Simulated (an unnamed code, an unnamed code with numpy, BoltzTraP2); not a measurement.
# NaCl: Seebeck coefficient, 300 K against p-type doping, fitted and tested on a withheld row

System: NaCl, 1 Na and 1 Cl in the cell, space group Pm-3m. Cell as run: a = 3.447, b = 3.447, c = 3.447 Å, angles 90.0, 90.0, 90.0°, 2 atoms. From the study “Band extrema and thermoelectric coefficients of NaCl”.

Method: DFT PBEsol, scalar-relativistic, plane waves, PAW (unnamed code). Settings shared by all rows: cutoff 420 eV. Semilocal functionals usually give gaps that are too small, and light masses that are too light along with them.

Boltzmann transport in rigid bands with a constant relaxation time, without phonon drag. Mean of the diagonal.

Results; the value marked ? is withheld:

```csv
p-type doping (cm⁻³),"Seebeck coefficient, 300 K (μV/K)"
1.000e17,888.6
1.000e18,690.2
3.000e18,595.6
1.000e19,492.1
3.000e19,398.2
1.000e20,?
3.000e20,209.1
1.000e21,126.2
```

Q: Choose a law, fit it, and give the withheld Seebeck coefficient, 300 K (p-type doping = 1.000e20 cm⁻³).

**Law.** For a non-degenerate semiconductor the Seebeck coefficient moves by (k/e) ln 10 = 198 μV/K for each decade of carriers, a straight line in log10 n. Only rows with |S| over 200 μV/K (a picked bound, near the onset of degeneracy) and past any maximum of |S| are used. In symbols, S = c0 + c1 log10 n, with Seebeck coefficient, 300 K in μV/K.

**Fit.** Least squares on 6 rows: the means are 18.7385 for log10 n and 545.633 for the value; the sums about the means are Sxx = 7.27229 and Sxy = -1424.02. So c1 = Sxy/Sxx = -195.814 and c0 = 545.633 − c1 × 18.7385 = 4214.9.

```csv
p-type doping (cm⁻³),log10 n,computed,fit,computed − fit
1.000e17,17,888.6,886.06,2.54
1.000e18,18,690.2,690.25,-0.05
3.000e18,18.477,595.6,596.84,-1.24
1.000e19,19,492.1,494.43,-2.33
3.000e19,19.477,398.2,401.03,-2.83
3.000e20,20.477,209.1,205.22,3.88
```

The slope is -196 μV/K a decade, 99 % of the non-degenerate 198.

**Prediction.** At p-type doping = 1.000e20 cm⁻³, log10 n = 20, so the law predicts 298.62 μV/K. The computed value is 296.9 μV/K, 1.72 below the prediction (0.6 % of it). The row lies between fitted rows, so this is an interpolation. The miss is smaller than the rms residual of the fit, 2.47.

Measured cost of this study's runs, whether or not they are used above (unnamed code, PBEsol, NaCl, 2 atoms, k-mesh 6×6×6, cutoff 420 eV), all on 2 threads of Arm Neoverse V2, shared host:

| run | dense mesh | runs | wall time |
| --- | --- | --- | --- |
| SCF | – | 1 | 0.55 s |
| cell relaxation | – | 2 | 0.79 to 1.8 s each |
| SCF, dense-mesh levels and bands, from a saved state | 20×20×20 | 1 | 2.3 s |
| SCF and states at listed k-points, from a saved state | – | 1 | 1.1 s |

[Launcher and loader lines and one remark on files are left out of these logs.]

[Logs are printed without paths, hosts, clocks, repeated set-up lines and the standing remarks that a program may print on its own settings, such as how far it seeks lower states.]

[Hosts, paths, dates, database ids (printed as entryN), source tags and the programs' standing remarks are cut or masked in the printed files.]
